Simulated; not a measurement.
**Cr (Im-3m): phonon-mediated transition temperature**

What Tc do the phonons of Cr (Im-3m) give, and how does it depend on μ*? The cell shown first is a relaxed one, from steps not shown here.

Method: DFT PBE, scalar-relativistic, plane waves, PseudoDojo norm-conserving pseudopotentials, in the first sound run; inputs show where later runs differ.

## 1. The cell after earlier relaxation steps

Symmetry: Im-3m, No. 229, cubic system. Conventional cell: a = 2.849 Å, b = 2.849 Å, c = 2.849 Å, α = 90.00°, β = 90.00°, γ = 90.00°. Cr has 8 Cr at 2.47 Å nearest.

Coordinates:

```cif
data_structure
_symmetry_space_group_name_H-M 'Im-3m'
_symmetry_Int_Tables_number 229
_cell_length_a 2.8491
_cell_length_b 2.8491
_cell_length_c 2.8491
_cell_angle_alpha 90.000
_cell_angle_beta 90.000
_cell_angle_gamma 90.000
_cell_volume 23.13
loop_
_atom_site_label
_atom_site_type_symbol
_atom_site_symmetry_multiplicity
_atom_site_Wyckoff_symbol
_atom_site_fract_x
_atom_site_fract_y
_atom_site_fract_z
_atom_site_occupancy
Cr1 Cr 2 a 0.00000 0.00000 0.00000 1
```

## 2. Resistivity: PseudoDojo files

The run that gives the couplings also evaluates McMillan's and Allen and Dynes's formulas and, where asked, the Eliashberg equations, over a range of μ*.

File input.yaml:

```yaml
crystal:
  lattice:
    - [-1.4245686806, 1.4245686806, 1.4245686806]
    - [1.4245686806, -1.4245686806, 1.4245686806]
    - [1.4245686806, 1.4245686806, -1.4245686806]
  atoms:
    - { symbol: Cr, position: [0.0, 0.0, 0.0] }
kpoints:
  mp_grid: { grid: [12, 12, 12] }
hamiltonian:
  xc: pbe
  pseudopotentials: { kind: nc, accuracy: standard }
scf:
  occupations: { method: methfessel_paxton, width: 0.2 }
output:
  eigenvalues: true
phonons:
  method: dfpt
  qmesh: [3, 3, 3]
  temperatures: { t_max: 1000, t_step: 50 }
  qpath:
    path:
      - [[0.0, 0.0, 0.0], [0.5, -0.5, 0.5], [0.0, 0.0, 0.5], [0.0, 0.0, 0.0], [0.25, 0.25, 0.25], [0.5, -0.5, 0.5]]
      - [[0.25, 0.25, 0.25], [0.0, 0.0, 0.5]]
    npoints: 10
  electrical_resistivity:
    mesh: [16, 16, 16]
    temperatures: [20.0, 50.0, 80.0, 100.0, 150.0, 200.0, 273.0, 300.0, 400.0, 500.0, 600.0, 800.0]
  superconductivity: { mesh: [16, 16, 16], eliashberg_equations: false }
```

Launch:

```bash
dft run input.yaml --threads 4 --pin off --max-ram 10240MiB --backend cpu --events-out ev --progress --plain --runs-dir out
```

Numbers of over 12 decimals in the logs are rounded to 6 here.

Log:

```text
Engine: dft, aarch64-unknown-linux-gnu
Pseudopotentials: kind: nc
Pseudopotential: Cr, nc, valence charge 14, recommended cutoff 1278.935154 eV (normal), Cr.nc.paw (PseudoDojo's, or run here from an input of PseudoDojo's; its table is named by hamiltonian.pseudopotentials.accuracy)
Functional definition: PBE
  parameter kappa = 0.804
  parameter beta = 0.066725
  exchange = pbe_x(kappa = kappa, mu = beta*pi^2/3)
  correlation = pbe_c(beta = beta)
Crystal: 1 atoms, lattice volume = 11.564 Å³
Basis set: ecut = 1278.935154 eV, 1205 PW (Γ), exchange–correlation on 60×60×60 points (8 copies of the dense FFT grid, shifted against one another)
Bands: 11, of which v1, the nominal top of the filled ones, is band 7 counted from 1 (6 counted from 0)
Symmetry: 48 space group operations
k-points: 72 of 1728
Non-local potential: Cr, projectors of the file, l = 0: 2, l = 1: 2, l = 2: 2
Initial density: superposition of atomic densities (chi_scale 0.1, normalization cell)
Initial wavefunctions: pseudopotential atomic-orbital guess
Functional: x = pbe(κ = 0.804, μ = 0.219515), c = pbe(β = 0.066725)
SCF iter   1: F=—  HF=-2423.435279 eV  |F-HF|=—  |Δ(HF+E_count)|=         —  Δρ=2.49e-1  dr2=5.27e0  ethr=3.10e-3  ⟨swp⟩=5.3  Hψ=4871  notcnv=0
preconditioner: auto → none  [metal: Δε(μ)=0.111 eV  Ē_g=8.133 eV  σ=0.200 eV  W_gap=0.41  n_scr=0 (ndim 8)  ℏωp=26.7 eV  f_vac=0.000  D(μ)=0.35/eV (n_scr^D=0)]
SCF iter   2: F=—  HF=-2422.081538 eV  |F-HF|=—  |Δ(HF+E_count)|=    1.35e0  S|Δr|=    0.00e0  Δρ=1.17e-1  dr2=6.95e-1  ethr=3.10e-3  ⟨swp⟩=3.0  Hψ=2422  notcnv=0  defer=4
SCF iter   3: F=—  HF=-2421.873422 eV  |F-HF|=—  |Δ(HF+E_count)|=   2.08e-1  S|Δr|=    0.00e0  Δρ=3.80e-2  dr2=3.43e-2  ethr=3.10e-3  ⟨swp⟩=2.7  Hψ=1911  notcnv=0  defer=4
SCF iter   4: F=—  HF=-2421.868378 eV  |F-HF|=—  |Δ(HF+E_count)|=   5.04e-3  S|Δr|=    0.00e0  Δρ=5.88e-3  dr2=1.64e-3  ethr=2.45e-4  ⟨swp⟩=1.9  Hψ=1045  notcnv=0  defer=4
SCF iter   5: F=—  HF=-2421.867923 eV  |F-HF|=—  |Δ(HF+E_count)|=   4.56e-4  S|Δr|=    0.00e0  Δρ=9.71e-4  dr2=7.77e-5  ethr=1.17e-5  ⟨swp⟩=2.4  Hψ=1249  notcnv=0  defer=4
SCF iter   6: F=—  HF=-2421.867903 eV  |F-HF|=—  |Δ(HF+E_count)|=   2.03e-5  S|Δr|=    0.00e0  Δρ=1.38e-4  dr2=1.43e-6  ethr=5.55e-7  ⟨swp⟩=2.5  Hψ=1133  notcnv=0  defer=4
SCF iter   7: F=—  HF=-2421.867898 eV  |F-HF|=—  |Δ(HF+E_count)|=   5.04e-6  S|Δr|=    0.00e0  Δρ=1.14e-5  dr2=6.28e-9  ethr=1.02e-8  ⟨swp⟩=2.3  Hψ=1223  notcnv=0  defer=4
SCF iter   8: F=—  HF=-2421.867898 eV  |F-HF|=—  |Δ(HF+E_count)|=  5.46e-11  S|Δr|=    0.00e0  Δρ=1.10e-6  dr2=8.18e-11  ethr=4.49e-11  ⟨swp⟩=2.3  Hψ=1233  notcnv=0  defer=4
SCF iter   9: F=-2421.867898 eV  HF=-2421.867898 eV  |F-HF|=0.00e0  |Δ(HF+E_count)|=  1.86e-11  S|Δr|=    0.00e0  Δρ=8.54e-8  dr2=3.08e-13  ethr=1.00e-12  ⟨swp⟩=6.3  Hψ=3514  notcnv=0
SCF 1 converged in 9 iterations: F = -2421.867898 eV  dr2 = 3.08e-13
NSCF: frozen V_eff on 72 k-points
WARN: eigensolver did not converge in 2 slots of this pass, the one above among them; of largest residual over every band (k=25): 1 band(s) unlocked (lowest unlocked band 10, counted from 0; max residual 3.62e-5 eV among the unlocked bands, 3.62e-5 eV over every band); of lowest unlocked band (k=25): band 10
NSCF: frozen V_eff on 163 k-points
DFPT response loops at q = (0, 0, 0) (fractional): preconditioner auto → Kerker (q_TF=auto, 2.817 Å⁻¹) (partly filled bands, converged f_vac=0.000); β = 1.00, the filter's whole step (`scf.mixing.beta` (0.50) is not read by the response loops under this deck's `scf.mixing.preconditioner`; to damp them name `kerker` or `kerker_dos`, under which they read `scf.mixing.beta`, and type it under 1.00, their step now; both keys bind the ground state too); Broyden in place of MSR1
NSCF: frozen V_eff on 1872 k-points
DFPT response loops at q = (0, 0, 0.333333) (fractional): mixed as the last ones told, above
NSCF: frozen V_eff on 1872 k-points
DFPT response loops at q = (0, 0.333333, 0.333333) (fractional): mixed as the last ones told, above
NSCF: frozen V_eff on 1020 k-points
DFPT response loops at q = (0.333333, 0.333333, -0.333333) (fractional): mixed as the last ones told, above
SCF iter   1: F=—  HF=-2423.435279 eV  |F-HF|=—  |Δ(HF+E_count)|=         —  Δρ=2.49e-1  dr2=5.27e0  ethr=3.10e-3  ⟨swp⟩=5.3  Hψ=4871  notcnv=0
SCF iter   2: F=—  HF=-2422.081538 eV  |F-HF|=—  |Δ(HF+E_count)|=    1.35e0  S|Δr|=    0.00e0  Δρ=1.17e-1  dr2=6.95e-1  ethr=3.10e-3  ⟨swp⟩=3.0  Hψ=2422  notcnv=0  defer=4
SCF iter   3: F=—  HF=-2421.873422 eV  |F-HF|=—  |Δ(HF+E_count)|=   2.08e-1  S|Δr|=    0.00e0  Δρ=3.80e-2  dr2=3.43e-2  ethr=3.10e-3  ⟨swp⟩=2.7  Hψ=1911  notcnv=0  defer=4
SCF iter   4: F=—  HF=-2421.868378 eV  |F-HF|=—  |Δ(HF+E_count)|=   5.04e-3  S|Δr|=    0.00e0  Δρ=5.88e-3  dr2=1.64e-3  ethr=2.45e-4  ⟨swp⟩=1.9  Hψ=1045  notcnv=0  defer=4
SCF iter   5: F=—  HF=-2421.867923 eV  |F-HF|=—  |Δ(HF+E_count)|=   4.56e-4  S|Δr|=    0.00e0  Δρ=9.71e-4  dr2=7.77e-5  ethr=1.17e-5  ⟨swp⟩=2.4  Hψ=1249  notcnv=0  defer=4
SCF iter   6: F=—  HF=-2421.867903 eV  |F-HF|=—  |Δ(HF+E_count)|=   2.03e-5  S|Δr|=    0.00e0  Δρ=1.38e-4  dr2=1.43e-6  ethr=5.55e-7  ⟨swp⟩=2.5  Hψ=1133  notcnv=0  defer=4
SCF iter   7: F=—  HF=-2421.867898 eV  |F-HF|=—  |Δ(HF+E_count)|=   5.04e-6  S|Δr|=    0.00e0  Δρ=1.14e-5  dr2=6.28e-9  ethr=1.02e-8  ⟨swp⟩=2.3  Hψ=1223  notcnv=0  defer=4
SCF iter   8: F=—  HF=-2421.867898 eV  |F-HF|=—  |Δ(HF+E_count)|=  5.46e-11  S|Δr|=    0.00e0  Δρ=1.10e-6  dr2=8.18e-11  ethr=4.49e-11  ⟨swp⟩=2.3  Hψ=1233  notcnv=0  defer=4
SCF iter   9: F=-2421.867898 eV  HF=-2421.867898 eV  |F-HF|=9.09e-13  |Δ(HF+E_count)|=  1.86e-11  S|Δr|=    0.00e0  Δρ=8.41e-8  dr2=3.00e-13  ethr=1.00e-12  ⟨swp⟩=3.1  Hψ=1979  notcnv=0
SCF 2 converged in 9 iterations: F = -2421.867898 eV  dr2 = 3.00e-13
NSCF: frozen V_eff on 72 k-points
NSCF: frozen V_eff on 145 k-points
[...]
SCF converged after 9 iterations
Stability not checked: this state was not tested for a lower state beside it, because cold or Methfessel-Paxton smearing, or corrected tetrahedra, fill the levels in a way that the test cannot read (fill_not_monotonic; see scf.lower_state_search)
Free energy (F): -2421.867898 eV
Harris-Foulkes:  -2421.867898 eV  (|F-HF|=0.00e0)
Internal energy: -2421.869630 eV  (E = F + TS)
E sigma→0 (E₀):  -2421.868331 eV
Entropy (-TS):   0.001732 eV (1.732 meV/atom)
Fermi energy:    19.630477 eV
--- Per-component energies (eV) ---
  E_band       = -141.912101
  E_kinetic    = 1043.783171
  E_local      = -1617.266194  (includes V_loc(G=0)·N_el)
  E_nonlocal   = -170.888715
  E_hartree    = 483.722733
  E_xc         = -358.724236
[...]
400.00      1.0871e1              no      1.0871e1      1.0871e1      1.0871e1        1.1433e1          1.1332e1
    500.00      1.3959e1              no      1.3959e1      1.3959e1      1.3959e1        1.4692e1          1.4544e1
    600.00      1.6986e1              no      1.6986e1      1.6986e1      1.6986e1        1.7935e1          1.7690e1
    800.00      2.2914e1              no      2.2914e1      2.2914e1      2.2914e1        2.4449e1          2.3836e1
  mean free path at 20 K (of a tensor a third of its trace): 583098 nm by what each carries, 220636 by the Fermi surface alone
  Hall coefficient in a weak field at 20 K (a third of the trace): 2.676e-10 m³/C (as a tensor it moves by 39.4 % between the two finest meshes); by each state's relaxation time: (none: it, or that of a finer mesh, parts from a neighbouring mesh's by over half of the finer one's); by a constant relaxation time: 1.085e-10 m³/C
  mean free path at 50 K (of a tensor a third of its trace): 1569 nm by what each carries, 1132 by the Fermi surface alone
  Hall coefficient in a weak field at 50 K (a third of the trace): 6.646e-11 m³/C (as a tensor it moves by 35.5 % between the two finest meshes); by each state's relaxation time: (none: it, or that of a finer mesh, parts from a neighbouring mesh's by over half of the finer one's); by a constant relaxation time: 1.076e-10 m³/C
  mean free path at 80 K (of a tensor a third of its trace): 184 nm by what each carries, 144 by the Fermi surface alone
  Hall coefficient in a weak field at 80 K (a third of the trace): 1.334e-10 m³/C (as a tensor it moves by 4.0 % between the two finest meshes); by each state's relaxation time: 1.457e-10 m³/C; by a constant relaxation time: 1.073e-10 m³/C
  mean free path at 100 K (of a tensor a third of its trace): 85.8 nm by what each carries, 68.2 by the Fermi surface alone
  Hall coefficient in a weak field at 100 K (a third of the trace): 1.520e-10 m³/C (as a tensor it moves by 1.5 % between the two finest meshes); by each state's relaxation time: 1.662e-10 m³/C; by a constant relaxation time: 1.072e-10 m³/C
  mean free path at 150 K (of a tensor a third of its trace): 29.5 nm by what each carries, 24.4 by the Fermi surface alone
  Hall coefficient in a weak field at 150 K (a third of the trace): 1.643e-10 m³/C (as a tensor it moves by 6.0 % between the two finest meshes); by each state's relaxation time: 1.745e-10 m³/C; by a constant relaxation time: 1.072e-10 m³/C
  mean free path at 200 K (of a tensor a third of its trace): 16.9 nm by what each carries, 14.4 by the Fermi surface alone
  Hall coefficient in a weak field at 200 K (a third of the trace): 1.655e-10 m³/C (as a tensor it moves by 6.9 % between the two finest meshes); by each state's relaxation time: 1.721e-10 m³/C; by a constant relaxation time: 1.074e-10 m³/C
  mean free path at 273 K (of a tensor a third of its trace): 10.5 nm by what each carries, 9.09 by the Fermi surface alone
  Hall coefficient in a weak field at 273 K (a third of the trace): 1.656e-10 m³/C (as a tensor it moves by 7.3 % between the two finest meshes); by each state's relaxation time: 1.700e-10 m³/C; by a constant relaxation time: 1.075e-10 m³/C
  mean free path at 300 K (of a tensor a third of its trace): 9.30 nm by what each carries, 8.04 by the Fermi surface alone
  Hall coefficient in a weak field at 300 K (a third of the trace): 1.658e-10 m³/C (as a tensor it moves by 7.4 % between the two finest meshes); by each state's relaxation time: 1.697e-10 m³/C; by a constant relaxation time: 1.076e-10 m³/C
  mean free path at 400 K (of a tensor a third of its trace): 6.56 nm by what each carries, 5.68 by the Fermi surface alone
  Hall coefficient in a weak field at 400 K (a third of the trace): 1.666e-10 m³/C (as a tensor it moves by 7.1 % between the two finest meshes); by each state's relaxation time: 1.697e-10 m³/C; by a constant relaxation time: 1.077e-10 m³/C
  mean free path at 500 K (of a tensor a third of its trace): 5.12 nm by what each carries, 4.42 by the Fermi surface alone
  Hall coefficient in a weak field at 500 K (a third of the trace): 1.679e-10 m³/C (as a tensor it moves by 6.7 % between the two finest meshes); by each state's relaxation time: 1.705e-10 m³/C; by a constant relaxation time: 1.078e-10 m³/C
  mean free path at 600 K (of a tensor a third of its trace): 4.22 nm by what each carries, 3.63 by the Fermi surface alone
  Hall coefficient in a weak field at 600 K (a third of the trace): 1.694e-10 m³/C (as a tensor it moves by 6.1 % between the two finest meshes); by each state's relaxation time: 1.716e-10 m³/C; by a constant relaxation time: 1.078e-10 m³/C
  mean free path at 800 K (of a tensor a third of its trace): 3.16 nm by what each carries, 2.69 by the Fermi surface alone
  Hall coefficient in a weak field at 800 K (a third of the trace): 1.729e-10 m³/C (as a tensor it moves by 5.1 % between the two finest meshes); by each state's relaxation time: 1.743e-10 m³/C; by a constant relaxation time: 1.078e-10 m³/C
  the resistivity times a path that all electrons share, by the Fermi surface of the deck's mesh alone (a third of the trace): 6.173e-16 Ω·m²
  not converged in the mesh (λ_tr; the resistivity at 20 K by 20.48 %; the resistivity at 50 K by 6.22 %; the resistivity at 80 K by 9.54 %; the resistivity at 100 K by 10.86 %; the resistivity at 150 K by 12.22 %; the resistivity at 200 K by 12.58 %; the resistivity at 273 K by 12.64 %; the resistivity at 300 K by 12.61 %; the resistivity at 400 K by 12.42 %; the resistivity at 500 K by 12.18 %; the resistivity at 6 [...]
  vibrations of 27 cells: unjudged by the run; compare a larger repeat
  the changes of the potential over all sites missed a rigid shift's by 0.00 % (the site terms' by 0.00 %)
  at the force constants' own smearing the fine mesh and the k-points of their solves give squared frequencies that differ by 5.9 % of the larger at the most, at (0.3333, 0.3333, -0.3333)
--- Superconductivity: potentials and phonons of a 3×3×3 supercell ---
  pairing by harmonic phonons, in the closed forms alone; spin fluctuations are left out, and so is spin–orbit coupling
           mesh         λ    ħω_log (meV)  μ* declared at (meV)
       16×16×16    0.3683          29.473               31.148
          8×8×8    0.3688          29.834               31.380
          4×4×4    0.4673          29.794               31.101
  λ by the species' shares of the modes' patterns: Cr 0.3683
  transition temperature on the deck's mesh (K), isotropic and anisotropic, restricted to the Fermi surface (FSR) and over the full bandwidth (FBW), and the last with the density of states resolved in a narrower window:
        μ*   McMillan   Allen–Dynes      iso. FSR      iso. FBW    aniso. FSR    aniso. FBW  narrow window
      0.08      1.466         1.486             -             -             -             -              -
      0.10      0.865         0.876             -             -             -             -              -
      0.12      0.454         0.459             -             -             -             -              -
      0.13      0.311         0.314             -             -             -             -              -
      0.14      0.203         0.205             -             -             -             -              -
      0.16      0.072         0.073             -             -             -             -              -
      0.20      0.003         0.003             -             -             -             -              -
  not judged without the Eliashberg equations: between neighbouring meshes, the two finest first, λ moves by 0.15 % and 26.70 %
  vibrations of 27 cells: unjudged by the run; compare a larger repeat
  the changes of the potential over all sites missed a rigid shift's by 0.00 % (the site terms' by 0.00 %)
  at the force constants' own smearing the fine mesh and the k-points of their solves give squared frequencies that differ by 5.9 % of the larger at the most, at (0.3333, 0.3333, -0.3333)
```

Run time: 2.1 min. Hardware: 4 threads of Arm Neoverse V2, shared host; peak memory 1.6 GiB.

Reading the cycles: dr2 is the Hartree energy of the density residual (eV), the measure of convergence; HF is the Harris–Foulkes estimate of the energy, which meets the free energy F at convergence.

This step gave:

| Quantity | Value |
| --- | --- |
| volume per atom | 11.56 Å³ |
| metallic on mesh | yes |
| gap on the k-mesh | 0 eV |
| zero point energy | 0.04803 eV/cell |
| share of imaginary modes in the plain interpolation between solved wavevectors | 0 |
| highest frequency, solved or plainly interpolated | 369.2 cm⁻¹ |
| Debye temperature (second moment) | 495 K |
| resistivity at 300 K | 7.682 μΩ cm |
| coupling constant λ | 0.3683 |
| density of states at the Fermi level | 0.3316 states/eV a spin and cell |
| log mean phonon energy ħω_log | 29.47 meV |
| transport coupling constant λ_tr | 0.3582, 0.3582, 0.3582 (xx, yy, zz) |
| Drude plasma energy | 6.869, 6.869, 6.869 eV (xx, yy, zz) |
| resistivity times mean free path | 6.173, 6.173, 6.173 × 10⁻¹⁶ Ω m² (xx, yy, zz) |
| second-moment phonon energy ħω₂ | 31.15 meV |
| coupling λ by branch | 0.173, 0.103, 0.093 (branches by rank of frequency) |

Transition temperatures:

```csv
μ*,McMillan Tc (K),Allen–Dynes Tc (K)
0.08,1.47,1.49
0.1,0.865,0.876
0.12,0.454,0.459
0.13,0.311,0.314
0.14,0.203,0.205
0.16,0.0719,0.0726
0.2,0.0026,0.00262
```

(Continued in part 2 of 2.)

[Logs are printed without paths, hosts, clocks, repeated set-up lines and the standing remarks that a program may print on its own settings, such as how far it seeks lower states.]

[Hosts, paths, dates, database ids (printed as entryN), source tags and the programs' standing remarks are cut or masked in the printed files.]
